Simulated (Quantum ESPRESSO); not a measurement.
# SrCrO3 with and without spin polarisation

Aim: the moments that SrCrO3 holds when they start parallel.

Main program and level: Quantum ESPRESSO 7.5; PBE with U = 3.5 eV on Cr d (ortho-atomic projectors); plane waves with GBRV 1.5 PBE potentials, no spin-orbit coupling.

## Step 1: Set-up

The structure is cubic, space group Pm-3m (No. 221). Conventional cell: a = 3.893 Å, b = 3.893 Å, c = 3.893 Å, α = 90.00°, β = 90.00°, γ = 90.00°. Sr has 12 O at 2.75 Å nearest. Nearest to Cr lie 6 O at 1.95 Å. Nearest to O lie 2 Cr at 1.95 Å and 4 Sr at 2.75 Å. Farther neighbours and most contacts between anions are not listed.

The cell comes from Materials Project 2023-11-01, a database of computed structures, and need not be the stable phase.

## Step 2: Run 1 (ferro +)

The signs are those of the starting moments on the seeded atoms, the atoms that are given a moment.

pw.in reads:

```
&CONTROL
  calculation = 'scf'
  prefix = 'pwscf'
  outdir = './tmp'
  pseudo_dir = './pseudo'
  disk_io = 'nowf'
  tprnfor = .true.
  tstress = .true.
/
&SYSTEM
  ibrav = 0
  nat = 5
  ntyp = 3
  ecutwfc = 40
  ecutrho = 280
  nbnd = 32
  occupations = 'smearing'
  smearing = 'fd'
  degauss = 0.00367493
  nspin = 2
  starting_magnetization(1) = 0
  starting_magnetization(2) = 0.2143
  starting_magnetization(3) = 0
/
&ELECTRONS
  conv_thr = 1d-08
  electron_maxstep = 150
  mixing_beta = 0.3
/
ATOMIC_SPECIES
Sr     87.6200 sr_pbe_v1.uspp.F.UPF
Cr     51.9961 cr_pbe_v1.5.uspp.F.UPF
O      15.9990 o_pbe_v1.2.uspp.F.UPF
CELL_PARAMETERS angstrom
   3.8932040000    0.0000000000    0.0000000000
   0.0000000000    3.8932040000    0.0000000000
   0.0000000000    0.0000000000    3.8932040000
ATOMIC_POSITIONS crystal
Sr      0.5000000000    0.5000000000    0.5000000000
Cr      0.0000000000    0.0000000000    0.0000000000
O       0.5000000000    0.0000000000    0.0000000000
O       0.0000000000    0.5000000000    0.0000000000
O       0.0000000000    0.0000000000    0.5000000000
K_POINTS automatic
6 6 6 0 0 0
HUBBARD {ortho-atomic}
U Cr-3d 3.5000
```

Run with:

```sh
$ OMP_NUM_THREADS=1 mpirun -n 2 pw.x -nk 2 -in pw.in > pw.out
```

The program printed:

```text
Program PWSCF v.7.5 starts

     Message from routine setup:
     using ibrav=0 with symmetry is DISCOURAGED, use correct ibrav instead

     K-points division:     npool     =       2
     Subspace diagonalization in iterative solution of the eigenvalue problem:

     G-vector sticks info
     --------------------
     sticks:   dense  smooth     PW     G-vecs:    dense   smooth      PW
     Sum        1201     681    221                31439    13613    2373

     Using Slab Decomposition

     bravais-lattice index     =            0
     lattice parameter (alat)  =       7.3571  a.u.
     unit-cell volume          =     398.2154 (a.u.)^3
     number of atoms/cell      =            5
     number of atomic types    =            3
     number of electrons       =        42.00
     number of Kohn-Sham states=           32
     kinetic-energy cutoff     =      40.0000  Ry
     charge density cutoff     =     280.0000  Ry
     scf convergence threshold =      1.0E-08
     mixing beta               =       0.3000
     number of iterations used =            8  plain     mixing
     Exchange-correlation= SLA  PW   PBE  PBE
                           (   1   4   3   4   0   0   0)
     Hubbard projectors: ortho-atomic
     Hubbard parameters of DFT+U (Dudarev formulation) in eV:
     U(Cr-3d) =  3.5000

     Internal variables: lda_plus_u =T, lda_plus_u_kind = 0

     Internal variables: orbital_resolved =F, hub_pot_fix =F, apply_U = F

     celldm(1)=   7.357089  celldm(2)=   0.000000  celldm(3)=   0.000000
     celldm(4)=   0.000000  celldm(5)=   0.000000  celldm(6)=   0.000000

     crystal axes: (cart. coord. in units of alat)
               a(1) = (   1.000000   0.000000   0.000000 )
               a(2) = (   0.000000   1.000000   0.000000 )
               a(3) = (   0.000000   0.000000   1.000000 )

     reciprocal axes: (cart. coord. in units 2 pi/alat)
               b(1) = (  1.000000  0.000000  0.000000 )
               b(2) = (  0.000000  1.000000  0.000000 )
               b(3) = (  0.000000  0.000000  1.000000 )

     PseudoPot. # 1 for Sr read from file:
     sr_pbe_v1.uspp.F.UPF
     Pseudo is Ultrasoft + core correction, Zval = 10.0
     Generated by new atomic code, or converted to UPF format
     Using radial grid of  883 points,  6 beta functions with:
                l(1) =   0
                l(2) =   0
                l(3) =   1
                l(4) =   1
                l(5) =   2
                l(6) =   2
     Q(r) pseudized with  6 coefficients,  rinner =    1.400   1.400   1.400
                                                       1.400   1.400

     PseudoPot. # 2 for Cr read from file:
     cr_pbe_v1.5.uspp.F.UPF
     Pseudo is Ultrasoft + core correction, Zval = 14.0
     Generated by new atomic code, or converted to UPF format
     Using radial grid of  857 points,  6 beta functions with:
                l(1) =   0
                l(2) =   0
                l(3) =   1
                l(4) =   1
                l(5) =   2
                l(6) =   2
     Q(r) pseudized with  8 coefficients,  rinner =    0.950   0.950   0.950
                                                       0.950   0.950

     PseudoPot. # 3 for O  read from file:
     o_pbe_v1.2.uspp.F.UPF
     Pseudo is Ultrasoft + core correction, Zval =  6.0
     Generated by new atomic code, or converted to UPF format
     Using radial grid of  737 points,  5 beta functions with:
                l(1) =   0
                l(2) =   0
                l(3) =   1
                l(4) =   1
                l(5) =   2
     Q(r) pseudized with  8 coefficients,  rinner =    0.900   0.900   0.900
                                                       0.900   0.900

     atomic species   valence    mass     pseudopotential
     Sr               10.00    87.62000     Sr( 1.00)
     Cr               14.00    51.99610     Cr( 1.00)
     O                 6.00    15.99900     O ( 1.00)

     Starting magnetic structure
     atomic species   magnetization
     Sr              0.000
     Cr              0.214
     O               0.000

     48 Sym. Ops., with inversion, found

   Cartesian axes

     site n.     atom                  positions (alat units)
         1        Sr     tau(   1) = (   0.5000000   0.5000000   0.5000000  )
         2        Cr     tau(   2) = (   0.0000000   0.0000000   0.0000000  )
         3        O      tau(   3) = (   0.5000000   0.0000000   0.0000000  )
         4        O      tau(   4) = (   0.0000000   0.5000000   0.0000000  )
         5        O      tau(   5) = (   0.0000000   0.0000000   0.5000000  )

     number of k points=    20  Fermi-Dirac smearing, width (Ry)=  0.0037
                       cart. coord. in units 2pi/alat
        k(    1) = (   0.0000000   0.0000000   0.0000000), wk =   0.0046296
        k(    2) = (   0.0000000   0.0000000   0.1666667), wk =   0.0277778
        k(    3) = (   0.0000000   0.0000000   0.3333333), wk =   0.0277778
        k(    4) = (   0.0000000   0.0000000  -0.5000000), wk =   0.0138889
        k(    5) = (   0.0000000   0.1666667   0.1666667), wk =   0.0555556
        [... 15 further k-points ...]

     Dense  grid:    31439 G-vectors     FFT dimensions: (  40,  40,  40)

     Smooth grid:    13613 G-vectors     FFT dimensions: (  30,  30,  30)

     Check: negative core charge=   -0.000005
     Generating pointlists ...
     new r_m :   0.2917 (alat units)  2.1459 (a.u.) for type    1
     new r_m :   0.2063 (alat units)  1.5174 (a.u.) for type    2
     new r_m :   0.2063 (alat units)  1.5174 (a.u.) for type    3

     Initial potential from superposition of free atoms

     starting charge      40.9663, renormalised to      42.0000

     negative rho (up, down):  3.393E-02 3.351E-02

     STARTING HUBBARD OCCUPATIONS:

     =================== HUBBARD OCCUPATIONS ===================
     ------------------------ ATOM    2 ------------------------
     Tr[ns(  2)] (up, down, total) =   3.40000  0.00000  3.40000
     Atomic magnetic moment for atom   2 =   3.40000
     [... lines left out ...]
     Number of occupied Hubbard levels =    3.4000

     Atomic wfc used for Hubbard projectors are orthogonalized

     Starting wfcs are   35 randomized atomic wfcs

     Self-consistent Calculation

     iteration #  1     ecut=    40.00 Ry     beta= 0.30
     Davidson diagonalization with overlap
     ethr =  1.00E-02,  avg # of iterations =  3.6

     =================== HUBBARD OCCUPATIONS ===================
     ------------------------ ATOM    2 ------------------------
     Tr[ns(  2)] (up, down, total) =   2.56971  0.39853  2.96824
     Atomic magnetic moment for atom   2 =   2.17119
     [... lines left out ...]
     Number of occupied Hubbard levels =    2.9682

     negative rho (up, down):  3.349E-02 3.375E-02

     total energy              =    -342.33355875 Ry
     estimated scf accuracy    <       1.87540218 Ry

     total magnetization       =     2.00 Bohr mag/cell
     absolute magnetization    =     2.31 Bohr mag/cell

     iteration #  2     ecut=    40.00 Ry     beta= 0.30
     Davidson diagonalization with overlap
     ethr =  4.47E-03,  avg # of iterations =  1.9

     negative rho (up, down):  3.314E-02 3.388E-02

     total energy              =    -342.55474335 Ry
     estimated scf accuracy    <       1.17912039 Ry

     total magnetization       =     2.80 Bohr mag/cell
     absolute magnetization    =     3.10 Bohr mag/cell

     iteration #  3     ecut=    40.00 Ry     beta= 0.30
     Davidson diagonalization with overlap
     ethr =  2.81E-03,  avg # of iterations =  1.1

     negative rho (up, down):  3.299E-02 3.439E-02

     total energy              =    -342.72340515 Ry
     estimated scf accuracy    <       0.19719655 Ry

     total magnetization       =     2.00 Bohr mag/cell
     absolute magnetization    =     2.47 Bohr mag/cell

     [... further iterations left out ...]

     iteration # 10     ecut=    40.00 Ry     beta= 0.30
     Davidson diagonalization with overlap
     ethr =  7.04E-08,  avg # of iterations =  1.0

     negative rho (up, down):  3.334E-02 3.621E-02

     total energy              =    -342.75940665 Ry
     estimated scf accuracy    <       0.00001553 Ry

     total magnetization       =     2.00 Bohr mag/cell
     absolute magnetization    =     2.87 Bohr mag/cell

     iteration # 11     ecut=    40.00 Ry     beta= 0.30
     Davidson diagonalization with overlap
     ethr =  3.70E-08,  avg # of iterations =  1.0

     negative rho (up, down):  3.334E-02 3.622E-02

     total energy              =    -342.75940798 Ry
     estimated scf accuracy    <       0.00000094 Ry

     total magnetization       =     2.00 Bohr mag/cell
     absolute magnetization    =     2.87 Bohr mag/cell

     iteration # 12     ecut=    40.00 Ry     beta= 0.30
     Davidson diagonalization with overlap
     ethr =  2.24E-09,  avg # of iterations =  2.0

     negative rho (up, down):  3.334E-02 3.622E-02

     total energy              =    -342.75940847 Ry
     estimated scf accuracy    <       0.00000002 Ry

     total magnetization       =     2.00 Bohr mag/cell
     absolute magnetization    =     2.87 Bohr mag/cell

     iteration # 13     ecut=    40.00 Ry     beta= 0.30
     Davidson diagonalization with overlap
     ethr =  3.61E-11,  avg # of iterations =  3.1

     negative rho (up, down):  3.334E-02 3.622E-02

     Magnetic moment per site  (integrated on atomic sphere of radius R)
     atom   1 (R=0.292)  charge=  7.5910  magn=  0.0002
     atom   2 (R=0.206)  charge= 10.7000  magn=  2.0195
     atom   3 (R=0.206)  charge=  5.3584  magn= -0.1307
     atom   4 (R=0.206)  charge=  5.3584  magn= -0.1307
     atom   5 (R=0.206)  charge=  5.3584  magn= -0.1307

     End of self-consistent calculation

     =================== HUBBARD OCCUPATIONS ===================
     ------------------------ ATOM    2 ------------------------
     Tr[ns(  2)] (up, down, total) =   3.24582  0.78655  4.03236
     Atomic magnetic moment for atom   2 =   2.45927
     [... lines left out ...]
     Number of occupied Hubbard levels =    4.0324

     [... lines left out ...]
     the Fermi energy is    10.0989 ev

!    total energy              =    -342.75940858 Ry
     estimated scf accuracy    <          9.8E-09 Ry
     smearing contrib. (-TS)   =      -0.00273315 Ry
     internal energy E=F+TS    =    -342.75667542 Ry

     The total energy is F=E-TS. E is the sum of the following terms:
     one-electron contribution =    -129.09343606 Ry
     hartree contribution      =      87.39339085 Ry
     xc contribution           =     -62.74026795 Ry
     ewald contribution        =    -238.50363424 Ry
     Hubbard energy            =       0.18727196 Ry

     total magnetization       =     2.00 Bohr mag/cell
     absolute magnetization    =     2.87 Bohr mag/cell

     convergence has been achieved in  13 iterations

     negative rho (up, down):  3.334E-02 3.622E-02

     Forces acting on atoms (cartesian axes, Ry/au):

     atom    1 type  1   force =     0.00000000    0.00000000    0.00000000
     atom    2 type  2   force =     0.00000000    0.00000000    0.00000000
     atom    3 type  3   force =     0.00000000    0.00000000    0.00000000
     atom    4 type  3   force =     0.00000000    0.00000000    0.00000000
     atom    5 type  3   force =     0.00000000    0.00000000    0.00000000

     Total force =     0.000000     Total SCF correction =     0.000000

     Computing stress (Cartesian axis) and pressure

     negative rho (up, down):  3.334E-02 3.622E-02
          total   stress  (Ry/bohr**3)                   (kbar)     P=      -15.35
  -0.00010438   0.00000000   0.00000000          -15.35        0.00        0.00
   0.00000000  -0.00010438   0.00000000            0.00      -15.35        0.00
   0.00000000   0.00000000  -0.00010438            0.00        0.00      -15.35

=------------------------------------------------------------------------------=
   JOB DONE.
=------------------------------------------------------------------------------=
```

Run time: 28 s. Hardware: 2 MPI ranks of Arm Neoverse V2, shared host; peak memory 0.25 GiB.

Spin moment in the atom's sphere by atom:

```
atom  spin moment in the atom's sphere (μB)
 Sr1                                   0.00
 Cr2                                   2.02
  O3                                  -0.13
  O4                                  -0.13
  O5                                  -0.13
```

This step gave:

```yaml
smearing_term_ts: 0.03719 eV
pressure: -1.535 GPa
magnetization: 2 μB
absolute_magnetization: 2.87 μB
final_state: ferromagnetic
```

(Part 1 of 2 ends here.)

[Logs and program files are shortened in this print: banners, set-up blocks, solver, clock and traceback lines can be left out without a mark of their own.]

[Logs are printed without paths, hosts, clocks, repeated set-up lines and the standing remarks that a program may print on its own settings, such as how far it seeks lower states.]

[Hosts, paths, dates, database ids (printed as entryN), source tags and the programs' standing remarks are cut or masked in the printed files.]

[Where a cell is said to come from a database of computed structures, the database is the Materials Project.]
